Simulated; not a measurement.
# Functionals, potentials and the resistivity of YbAl3 (Pm-3m)

Wanted: the spread of λ and resistivity of YbAl3 (Pm-3m) over levels of theory.

Program: an electronic-structure code. Level of theory: DFT PBEsol, scalar-relativistic, plane waves, PAW, in the first sound run; inputs show where later runs differ. Results are calculated unless marked as measured.

**Measured values to reproduce.**

For YbAl3 (earlier work on bulk material), “Terahertz Electrodynamics of Mixed-Valent YbAl3 and LuAl3 Thin Films” (2020, arxiv:2012.02881) quotes earlier work: Sommerfeld coefficient γ (electronic specific heat coefficient, unit as printed) 40 mJ/(mol K²).

## (1) Starting point

Symmetry: Pm-3m, No. 221, cubic system. Conventional cell: a = 4.292 Å, b = 4.292 Å, c = 4.292 Å, α = 90.00°, β = 90.00°, γ = 90.00°. Nearest to Yb lie 12 Al at 3.03 Å. Nearest to Al lie 4 Yb at 3.03 Å and 8 Al at 3.03 Å. Farther neighbours are not listed.

## (2) Relaxation

The structure is brought to rest under this functional.

Contents of input.yaml:

```yaml
crystal:
  lattice:
    - [4.2921, 0.0, 0.0]
    - [0.0, 4.2921, 0.0]
    - [0.0, 0.0, 4.2921]
  atoms:
    - { symbol: Yb, position: [0.0, 0.0, 0.0] }
    - { symbol: Al, position: [0.0, 0.5, 0.5] }
    - { symbol: Al, position: [0.5, 0.5, 0.0] }
    - { symbol: Al, position: [0.5, 0.0, 0.5] }
kpoints:
  mp_grid: { grid: [8, 8, 8] }
hamiltonian:
  xc: pbesol
scf:
  occupations: { method: gaussian, width: 0.1 }
output:
  forces: true
  stress: true
  eigenvalues: true
relax:
  adjacent_minimum: "off"
  f_tol: 0.005
  max_steps: 80
  cell: { stress_tol: 0.05 }
```

The run is started by

```console
$ dft run input.yaml --threads 8 --pin off --max-ram 16384MiB --backend cpu --events-out ev --progress --plain --runs-dir out
```

Numbers of over 12 decimals in the logs are rounded to 6 here.

Output:

```text
[the first part of the log is left out]
  E_aug_tail   = -0.000005  (compensation charges beyond the density's cutoff)
  E_ewald      = -3434.999577
  E_core_change = 1.186611  (= ΣΔE_core)
  E_smearing   = -0.009984  (= −TS)
  E_closure    = -0.000000  (closes the sum)
  Σ components = -15251.660626   (vs F -15251.660626, Δ=0.00e0)
--- Forces (eV/Å), atoms counted from 1 ---
  atom   1  Yb    -0.00000000    -0.00000000     0.00000000
  atom   2  Al     0.00000000     0.00000000     0.00000000
  atom   3  Al    -0.00000000    -0.00000000     0.00000000
  atom   4  Al     0.00000000     0.00000000     0.00000000
  max |Σ_I F_I| component: 3.86e-31 eV/Å
--- Stress (GPa, compression-positive) ---
       -0.037434       0.000000       0.000000
        0.000000      -0.037434      -0.000000
        0.000000      -0.000000      -0.037434
  P = ⅓ Tr σ = -0.0374 GPa (-0.374 kbar)
--- Band table (eV; the first three rows and the last of 35) ---
  k-point 0: bands = ["-40.7402", "-13.0552", "-13.0552", "-13.0552", "0.8472", "7.9058", "7.9058", "8.9225", "8.9225", "8.9225", "9.7549", "9.7549", "9.7549", "9.8294", "10.0787", "10.0787", "10.0787", "11.9096", "13.0150", "13.0150", "13.0150"]
  k-point 1: bands = ["-40.7401", "-13.0676", "-13.0542", "-13.0542", "1.0018", "7.0592", "8.0208", "8.9314", "8.9314", "9.3243", "9.7498", "9.7555", "9.7555", "9.8262", "10.0485", "10.0485", "10.1435", "12.5931", "12.7275", "12.7275", "13.0980"]
  k-point 2: bands = ["-40.7396", "-13.0973", "-13.0518", "-13.0518", "1.4550", "5.7032", "8.3537", "8.9498", "8.9498", "9.6612", "9.7289", "9.7545", "9.7545", "9.8187", "9.9664", "9.9664", "10.5877", "12.3351", "12.3351", "12.9728", "13.3204"]
  k-point 34: bands = ["-40.7369", "-13.1138", "-13.1138", "-13.1138", "5.7433", "5.7433", "5.7433", "6.2809", "8.3022", "8.3022", "8.3022", "9.8253", "9.8253", "9.8253", "9.8628", "9.8628", "9.8628", "9.8983", "11.5608", "15.6250", "15.6250"]
--- Relaxed structure (4 steps of the walk, 4 accepted, 1 SCFs on fresh bases) ---
  F+E_penalty+E_count = -15251.66062614 eV   max|allowed force component| = 3.965e-31 eV/Å   (the final SCF, on the basis selected at the relaxed cell)
  cell:  # Å, volume = 73.0059 Å³
    - [4.179452, 0, 0]
    - [0, 4.179452, 0.0]
    - [0, 0.0, 4.179452]
  atoms:
    - { symbol: Yb, position: [0, 0, 0] }
    - { symbol: Al, position: [0, 0.5, 0.5] }
    - { symbol: Al, position: [0.5, 0.5, 0] }
    - { symbol: Al, position: [0.5, 0, 0.5] }
```

The job ended after 3 s (8 threads of Arm Neoverse V2, shared host; peak memory 0.47 GiB; 18 s of CPU time).

Relaxation path:

```
step  energy less that of the first step (eV)  largest force component (eV/Å)  pressure (GPa)  volume (Å³)
   1                                   0.0000                          0.0000           -5.13        79.07
   2                                  -0.0768                          0.0000            3.40        70.07
   3                                  -0.1053                          0.0000           -0.42        73.40
   4                                  -0.1060                          0.0000           -0.01        73.01
   5                                  -0.1049                          0.0000           -0.04        73.01
```

The log counts 1 steps on a newly chosen plane-wave basis, not all of them marked here; energy and pressure can jump at such steps.

| conventional cell, symmetrised | before | after | change |
| --- | --- | --- | --- |
| a (Å) | 4.292 | 4.179 | -2.6 % |
| b (Å) | 4.292 | 4.179 | -2.6 % |
| c (Å) | 4.292 | 4.179 | -2.6 % |
| volume (Å³/atom) | 19.77 | 18.25 | -7.7 % |

The relaxed structure:

```xyz
4
Lattice="4.1795 0.0000 0.0000 0.0000 4.1795 0.0000 0.0000 0.0000 4.1795" Properties=species:S:1:pos:R:3 pbc="T T T"
Yb    0.0000    0.0000    0.0000
Al    0.0000    2.0897    2.0897
Al    2.0897    2.0897    0.0000
Al    2.0897    0.0000    2.0897
```

Numbers from this step:

```
pressure          : -0.03743 GPa
volume per atom   : 18.25 Å³
metallic on mesh  : yes
gap on the k-mesh : 0 eV
```

The largest force is now zero by symmetry and the largest stress component 0.037 GPa.

## (3) Tight relaxation (LDA, PAW)

The cell is relaxed at this level, with tight thresholds.

This step: DFT LDA, scalar-relativistic, plane waves, PAW.

Contents of input.yaml:

```yaml
crystal:
  lattice:
    - [4.1794522248, 0.0, 0.0]
    - [0.0, 4.1794522248, 0.0]
    - [0.0, 0.0, 4.1794522248]
  atoms:
    - { symbol: Yb, position: [0.0, 0.0, 0.0] }
    - { symbol: Al, position: [0.0, 0.5, 0.5] }
    - { symbol: Al, position: [0.5, 0.5, 0.0] }
    - { symbol: Al, position: [0.5, 0.0, 0.5] }
kpoints:
  mp_grid: { grid: [6, 6, 6] }
hamiltonian:
  xc: lda
scf:
  occupations: { method: methfessel_paxton, width: 0.2 }
output:
  forces: true
  stress: true
  eigenvalues: true
relax:
  adjacent_minimum: "off"
  f_tol: 0.001
  max_steps: 60
  cell: { stress_tol: 0.01 }
```

Output:

```text
[the first part of the log is left out]
  E_aug_tail   = -0.000010  (compensation charges beyond the density's cutoff)
  E_ewald      = -3474.042300
  E_core_change = 2.350915  (= ΣΔE_core)
  E_smearing   = 0.102668  (= −TS)
  E_closure    = -0.000000  (closes the sum)
  Σ components = -15100.940237   (vs F -15100.940237, Δ=0.00e0)
[...]
--- Stress (GPa, compression-positive) ---
       -0.000097      -0.000000      -0.000000
       -0.000000      -0.000097       0.000000
       -0.000000       0.000000      -0.000097
  P = ⅓ Tr σ = -0.0001 GPa (-0.001 kbar)
--- Band table (eV; the first three rows and the last of 20) ---
[...]
--- Relaxed structure (5 steps of the walk, 5 accepted, 2 SCFs on fresh bases) ---
[...]
cell:  # Å, volume = 70.5721 Å³
    - [4.132482, 0, 0]
    - [0, 4.132482, 0.0]
    - [0, 0.0, 4.132482]
  atoms:
    - { symbol: Yb, position: [0, 0, 0] }
    - { symbol: Al, position: [0, 0.5, 0.5] }
    - { symbol: Al, position: [0.5, 0.5, 0] }
    - { symbol: Al, position: [0.5, 0, 0.5] }
```

The job ended after 2.6 s (8 threads; peak memory 0.4 GiB).

Step by step:

| step | energy less that of the first step (eV) | largest force component (eV/Å) | pressure (GPa) | volume (Å³) |
| --- | --- | --- | --- | --- |
| 1 | 0.0000 | 0.0000 | -2.55 | 73.01 |
| 2 | -0.0104 | 0.0000 | 2.08 | 68.90 |
| 3 | -0.0205 | 0.0000 | -0.11 | 70.68 |
| 4 | -0.0206 | 0.0000 | 0.00 | 70.59 |
| 5 | -0.0200 | 0.0000 | -0.02 | 70.59 |
| 6 | -0.0200 | 0.0000 | 0.00 | 70.57 |
| 7 | -0.0200 | 0.0000 | 0.00 | 70.57 |

The log counts 2 steps on a newly chosen plane-wave basis, not all of them marked here; energy and pressure can jump at such steps.

```csv
"conventional cell, symmetrised",before,after,change
a (Å),4.179,4.132,-1.1 %
b (Å),4.179,4.132,-1.1 %
c (Å),4.179,4.132,-1.1 %
volume (Å³/atom),18.25,17.64,-3.3 %
```

The relaxed structure:

```cif
data_structure
_symmetry_space_group_name_H-M 'P 1'
_symmetry_Int_Tables_number 1
_cell_length_a 4.1325
_cell_length_b 4.1325
_cell_length_c 4.1325
_cell_angle_alpha 90.000
_cell_angle_beta 90.000
_cell_angle_gamma 90.000
_cell_volume 70.57
loop_
_atom_site_label
_atom_site_type_symbol
_atom_site_fract_x
_atom_site_fract_y
_atom_site_fract_z
_atom_site_occupancy
Yb1 Yb 0.00000 0.00000 0.00000 1
Al2 Al 0.00000 0.50000 0.50000 1
Al3 Al 0.50000 0.50000 0.00000 1
Al4 Al 0.50000 0.00000 0.50000 1
```

Numbers from this step:

| Property | Result |
| --- | --- |
| pressure | -9.72e-5 GPa |
| volume per atom | 17.64 Å³ |

The largest force is now zero by symmetry and the largest stress component 9.7e-5 GPa, small enough for phonons.

## (4) Coupling and resistivity: LDA at its own relaxed cell

The functional sets the lattice constant, the bands and the force constants.

Contents of input.yaml:

```yaml
crystal:
  lattice:
    - [4.1324818127, 0.0, 0.0]
    - [0.0, 4.1324818127, 0.0]
    - [0.0, 0.0, 4.1324818127]
  atoms:
    - { symbol: Yb, position: [0.0, 0.0, 0.0] }
    - { symbol: Al, position: [0.0, 0.5, 0.5] }
    - { symbol: Al, position: [0.5, 0.5, 0.0] }
    - { symbol: Al, position: [0.5, 0.0, 0.5] }
kpoints:
  mp_grid: { grid: [4, 4, 4] }
hamiltonian:
  xc: lda
scf:
  occupations: { method: methfessel_paxton, width: 0.2 }
output:
  eigenvalues: true
phonons:
  method: dfpt
  qmesh: [2, 2, 2]
  temperatures: { t_max: 1000, t_step: 50 }
  qpath:
    path:
      - [[0.0, 0.0, 0.0], [0.0, 0.5, 0.0], [0.5, 0.5, 0.0], [0.0, 0.0, 0.0], [0.5, 0.5, 0.5], [0.0, 0.5, 0.0]]
      - [[0.5, 0.5, 0.5], [0.5, 0.5, 0.0]]
    npoints: 10
  electrical_resistivity:
    mesh: [8, 8, 8]
    temperatures: [20.0, 50.0, 80.0, 100.0, 150.0, 200.0, 273.0, 300.0, 400.0, 500.0, 600.0, 800.0]
  superconductivity: { mesh: [8, 8, 8], eliashberg_equations: false }
  electron_occupations: "off"
```

Output:

```text
[...]
Crystal: 4 atoms, lattice volume = 70.572 Å³
Basis set: ecut = 420 eV, 1357 PW (Γ), exchange–correlation on 60×60×60 points (8 copies of the dense FFT grid, shifted against one another)
Bands: 21, of which v1, the nominal top of the filled ones, is band 17 counted from 1 (16 counted from 0)
Symmetry: 48 space group operations
k-points: 10 of 64
[...]
SCF iter   1: F=—  HF=-15101.869798 eV  |F-HF|=—  |Δ(HF+E_count)|=         —  Δρ=1.59e-1  dr2=1.50e1  ethr=3.10e-3  ⟨swp⟩=5.3  Hψ=979  notcnv=0
[...]
SCF iter  13: F=-15100.941858 eV  HF=-15100.941858 eV  |F-HF|=7.28e-12  |Δ(HF+E_count)|=  7.28e-12  S|Δr|=    0.00e0  Δρ=2.63e-8  dr2=6.69e-13  ethr=1.00e-12  ⟨swp⟩=6.3  Hψ=1017  notcnv=0
SCF 1 converged in 13 iterations: F = -15100.941858 eV  dr2 = 6.69e-13
[...]
phonons: the bands overlap, so this run is a metal and interpolates without the dipole-dipole term. If the crystal is really an insulator or semiconductor, its LO-TO splitting is missing
NSCF: frozen V_eff on 10 k-points
WARN: eigensolver did not converge in 2 slots of this pass, the one above among them; of largest residual over every band (k=3): 1 band(s) unlocked (lowest unlocked band 20, counted from 0; max residual 1.08e-3 eV among the unlocked bands, 1.08e-3 eV over every band); of lowest unlocked band (k=3): band 20
[...]
DFPT response loops at q = (0, 0, 0) (fractional): preconditioner auto → Kerker (q_TF=auto, 2.404 Å⁻¹) (partly filled bands, converged f_vac=0.000); β = 1.00, the filter's whole step (`scf.mixing.beta` (0.50) is not read by the response loops under this deck's `scf.mixing.preconditioner`; to damp them name `kerker` or `kerker_dos`, under which they read `scf.mixing.beta`, and type it under 1.00, their step now; both keys bind the ground state too); Broyden in place of MSR1
[...]
SCF iter   1: F=—  HF=-15101.869798 eV  |F-HF|=—  |Δ(HF+E_count)|=         —  Δρ=1.59e-1  dr2=1.50e1  ethr=3.10e-3  ⟨swp⟩=5.3  Hψ=979  notcnv=0
[...]
SCF iter  13: F=-15100.941858 eV  HF=-15100.941858 eV  |F-HF|=3.64e-12  |Δ(HF+E_count)|=  7.28e-12  S|Δr|=    0.00e0  Δρ=2.62e-8  dr2=6.67e-13  ethr=1.00e-12  ⟨swp⟩=3.0  Hψ=574  notcnv=0
SCF 2 converged in 13 iterations: F = -15100.941858 eV  dr2 = 6.67e-13
[...]
SCF converged after 13 iterations
Stability not checked: this state was not tested for a lower state beside it, because cold or Methfessel-Paxton smearing, or corrected tetrahedra, fill the levels in a way that the test cannot read (fill_not_monotonic; see scf.lower_state_search)
Free energy (F): -15100.941858 eV
[...]
Internal energy: -15101.036603 eV  (E = F + TS)
E sigma→0 (E₀):  -15100.965544 eV
Entropy (-TS):   0.094744 eV (23.686 meV/atom)
Fermi energy:    10.420469 eV
Step filling:    the computed levels leave a gap of 0.0931 eV = 0.5 smearing widths at the electron count; against every level under it full and every level over it empty, smearing changes F+E_penalty+E_count by +39.349 meV and its σ→0 estimate by +15.663 meV
[...]
--- Band table (eV; the first three rows and the last of 10) ---
  k-point 0: bands = [... 13 lower, 10.2091, 10.4408, 10.4408, 10.4408, 12.2269, 13.2677, 13.2677, 13.2677]
  k-point 1: bands = [... 13 lower, 10.1969, 10.3180, 10.3180, 10.8923, 12.6545, 12.6545, 13.3446, 13.5800]
  k-point 2: bands = [... 13 lower, 10.1855, 10.2136, 10.2136, 11.7540, 12.4680, 12.4680, 12.6873, 13.9846]
  k-point 9: bands = [... 13 lower, 10.1949, 10.2176, 10.2176, 10.2176, 10.2821, 11.9231, 15.9298, 15.9298]
--- Phonons (Γ-DFPT): 3 representative perturbations + reference (Σ response iterations 12) ---
  ASR residual: 7.641e-6 → 0.000e0 eV/Å²; symmetrization residual: 3.368e-8 eV/Å²
  ASR residual per site (eV/Å²): 3.80e-6 7.64e-6 7.64e-6 7.64e-6
  Γ frequencies (cm⁻¹): 0.00 0.00 0.00 187.97 187.97 187.97 243.41 243.41 243.41 275.52 275.52 275.52
--- Phonons (arbitrary-q DFPT): 4 irreducible q on the 2×2×2 mesh ---
  q = [0.0000, 0.0000, 0.0000] (star 1, of the zone-centre solve; hermiticity 6.66e-9, symmetrization 1.81e-11): -0.00 -0.00 0.00 187.97 187.97 187.97 243.41 243.41 243.41 275.52 275.52 275.52
  q = [0.0000, 0.0000, -0.5000] (star 3, 7 solved perturbations in 171 linear systems a pass and spin channel, the states on 27 of 64 k-point pairs; hermiticity 1.06e-8, symmetrization 1.10e-11): 108.63 108.63 130.29 175.11 175.11 208.71 244.75 258.00 258.00 264.44 264.44 268.37
[...]
sum rule: each row above includes the acoustic sum rule's correction from the zone centre's row sums; it moved no ω² by more than (0.28 cm⁻¹)²
  mesh force constants: q→R imaginary residual 1.11e-17; ASR residual 7.641e-6 → 0.000e0 eV/Å²; symmetrization residual 5.329e-15 eV/Å²
  interpolated dispersion: 62 rows × 12 modes
  density of states and harmonic sums: on the 16×16×16 q-mesh, interpolated from the force constants of a 2×2×2 supercell (no non-analytic term)
  largest difference from the sums on the solved wave vectors: F 8.24e-2 eV, S 1.15e-4 and C_V 3.23e-5 eV/K
  zero-point energy: 0.152012 eV/cell   skipped modes (ω ≤ 0): 3   left out of the sums: 6.10e-5 of the cell's modes: C_V's classical limit lies that fraction below 3 k_B per atom; for a crystal, a wire or a layer, F and S can be off by more, and a phonons.interpolated_qmesh denser along its periods is the remedy for the sampling
--- Electrical resistivity: potentials and phonons of a 2×2×2 supercell ---
  scattering by harmonic phonons alone, with no dipole-dipole term; scattering by other electrons, impurities, surfaces and spin disorder is left out, and so is spin–orbit coupling
  the resistivity is that of a variational response, whose dependence on the energy is improved iteratively
  at the Fermi level of each mesh (of a tensor a third of its trace):
           mesh   spin    states/(eV spin)  plasma energy (eV)         λ      λ_tr    ħω_log (meV)
          8×8×8                     0.9955              4.4398    0.1284    0.1650          21.303
          4×4×4                    27.8039              3.2424    5.4168    7.1396          29.925
  resistivity on the deck's mesh, µΩ·cm:
     T (K)       trace/3  mesh converged            xx            yy            zz    lowest order   relaxation time
     20.00     5.2776e-3              no     5.2776e-3     5.2776e-3     5.2776e-3       1.2539e-2         7.1247e-3
     50.00     2.9117e-1              no     2.9117e-1     2.9117e-1     2.9117e-1       4.3854e-1         2.8220e-1
     80.00      1.1134e0              no      1.1134e0      1.1134e0      1.1134e0        1.4025e0          1.0302e0
    100.00      1.8349e0              no      1.8349e0      1.8349e0      1.8349e0        2.2001e0          1.7056e0
    150.00      3.7978e0              no      3.7978e0      3.7978e0      3.7978e0        4.3060e0          3.5872e0
    200.00      5.7040e0              no      5.7040e0      5.7040e0      5.7040e0        6.3520e0          5.4303e0
    273.00      8.3747e0              no      8.3747e0      8.3747e0      8.3747e0        9.1894e0          8.0134e0
    300.00      9.3143e0              no      9.3143e0      9.3143e0      9.3143e0        1.0209e1          8.9206e0
    400.00      1.2741e1              no      1.2741e1      1.2741e1      1.2741e1        1.3917e1          1.2230e1
    500.00      1.6105e1              no      1.6105e1      1.6105e1      1.6105e1        1.7577e1          1.5484e1
    600.00      1.9429e1              no      1.9429e1      1.9429e1      1.9429e1        2.1188e1          1.8712e1
    800.00      2.5900e1              no      2.5900e1      2.5900e1      2.5900e1        2.8198e1          2.5037e1
  mean free path at 20 K (of a tensor a third of its trace): 33081 nm by what each carries, 27472 by the Fermi surface alone
  Hall coefficient in a weak field at 20 K (a third of the trace): -1.173e-10 m³/C (how far it moves between the two finest meshes is not known); by each state's relaxation time: 5.043e-11 m³/C; by a constant relaxation time: -2.047e-10 m³/C
[...]
the resistivity times a path that all electrons share, by the Fermi surface of the deck's mesh alone (a third of the trace): 1.450e-15 Ω·m²
  not converged in the mesh (λ; λ_tr; the resistivity at 20 K by 24.76 %; the resistivity at 50 K by 10.61 %; the resistivity at 80 K by 23.59 %; the resistivity at 100 K by 33.94 %; the resistivity at 150 K by 42.51 %; the resistivity at 200 K by 43.09 %; the resistivity at 273 K by 53.45 %; the resistivity at 300 K by 51.02 %; the resistivity at 400 K by 51.23 %; the resistivity at 500 K by 46.26 %; the resistivity [...]
  vibrations of 8 cells: unjudged by the run; compare a larger repeat
  the changes of the potential over all sites missed a rigid shift's by 0.00 % (the site terms' by 0.00 %)
  between the force constants' wavevectors the phonons are obtained by Fourier interpolation alone: phonons.electron_occupations is off
--- Superconductivity: potentials and phonons of a 2×2×2 supercell ---
  pairing by harmonic phonons, in the closed forms alone; spin fluctuations are left out, and so is spin–orbit coupling
           mesh         λ    ħω_log (meV)  μ* declared at (meV)
          8×8×8    0.1284          21.303               25.241
          4×4×4    5.4168          29.925               30.260
  λ by the species' shares of the modes' patterns: Yb 0.0436, Al 0.0848
  transition temperature on the deck's mesh (K), isotropic and anisotropic, restricted to the Fermi surface (FSR) and over the full bandwidth (FBW), and the last with the density of states resolved in a narrower window:
        μ*   McMillan   Allen–Dynes      iso. FSR      iso. FBW    aniso. FSR    aniso. FBW  narrow window
      0.08      0.000         0.000             -             -             -             -              -
      0.10      0.000         0.000             -             -             -             -              -
      0.12          -             -             -             -             -             -              -
      0.13          -             -             -             -             -             -              -
      0.14          -             -             -             -             -             -              -
      0.16          -             -             -             -             -             -              -
      0.20          -             -             -             -             -             -              -
  not judged without the Eliashberg equations: between neighbouring meshes, the two finest first, λ moves by 4120.11 %
  vibrations of 8 cells: unjudged by the run; compare a larger repeat
[...]
```

Elapsed: 43 s, on 8 threads; peak memory 1.3 GiB.

This step gave:

```yaml
zero_point_energy: 0.1520 eV/cell
share_of_imaginary_modes_in_the_plain_interpolation_between_solved_wavevectors: 0
highest_frequency_solved_or_plainly_interpolated: 296.6 cm⁻¹
debye_temperature_second_moment: 400 K
resistivity_at_300_k: 9.314 μΩ cm
coupling_constant_lambda: 0.1284
density_of_states_at_the_fermi_level: 0.9955 states/eV a spin and cell
log_mean_phonon_energy_omega_log: 21.3 meV
transport_coupling_constant_lambda_tr: 0.165, 0.165, 0.165 (xx, yy, zz)
drude_plasma_energy: 4.44, 4.44, 4.44 eV (xx, yy, zz)
resistivity_times_mean_free_path: 14.5, 14.5, 14.5 × 10⁻¹⁶ Ω m² (xx, yy, zz)
second_moment_phonon_energy_omega: 25.24 meV
```

[end of part 1 of 3]

[Logs are printed without paths, hosts, clocks, repeated set-up lines and the standing remarks that a program may print on its own settings, such as how far it seeks lower states.]

[Hosts, paths, dates, database ids (printed as entryN), source tags and the programs' standing remarks are cut or masked in the printed files.]
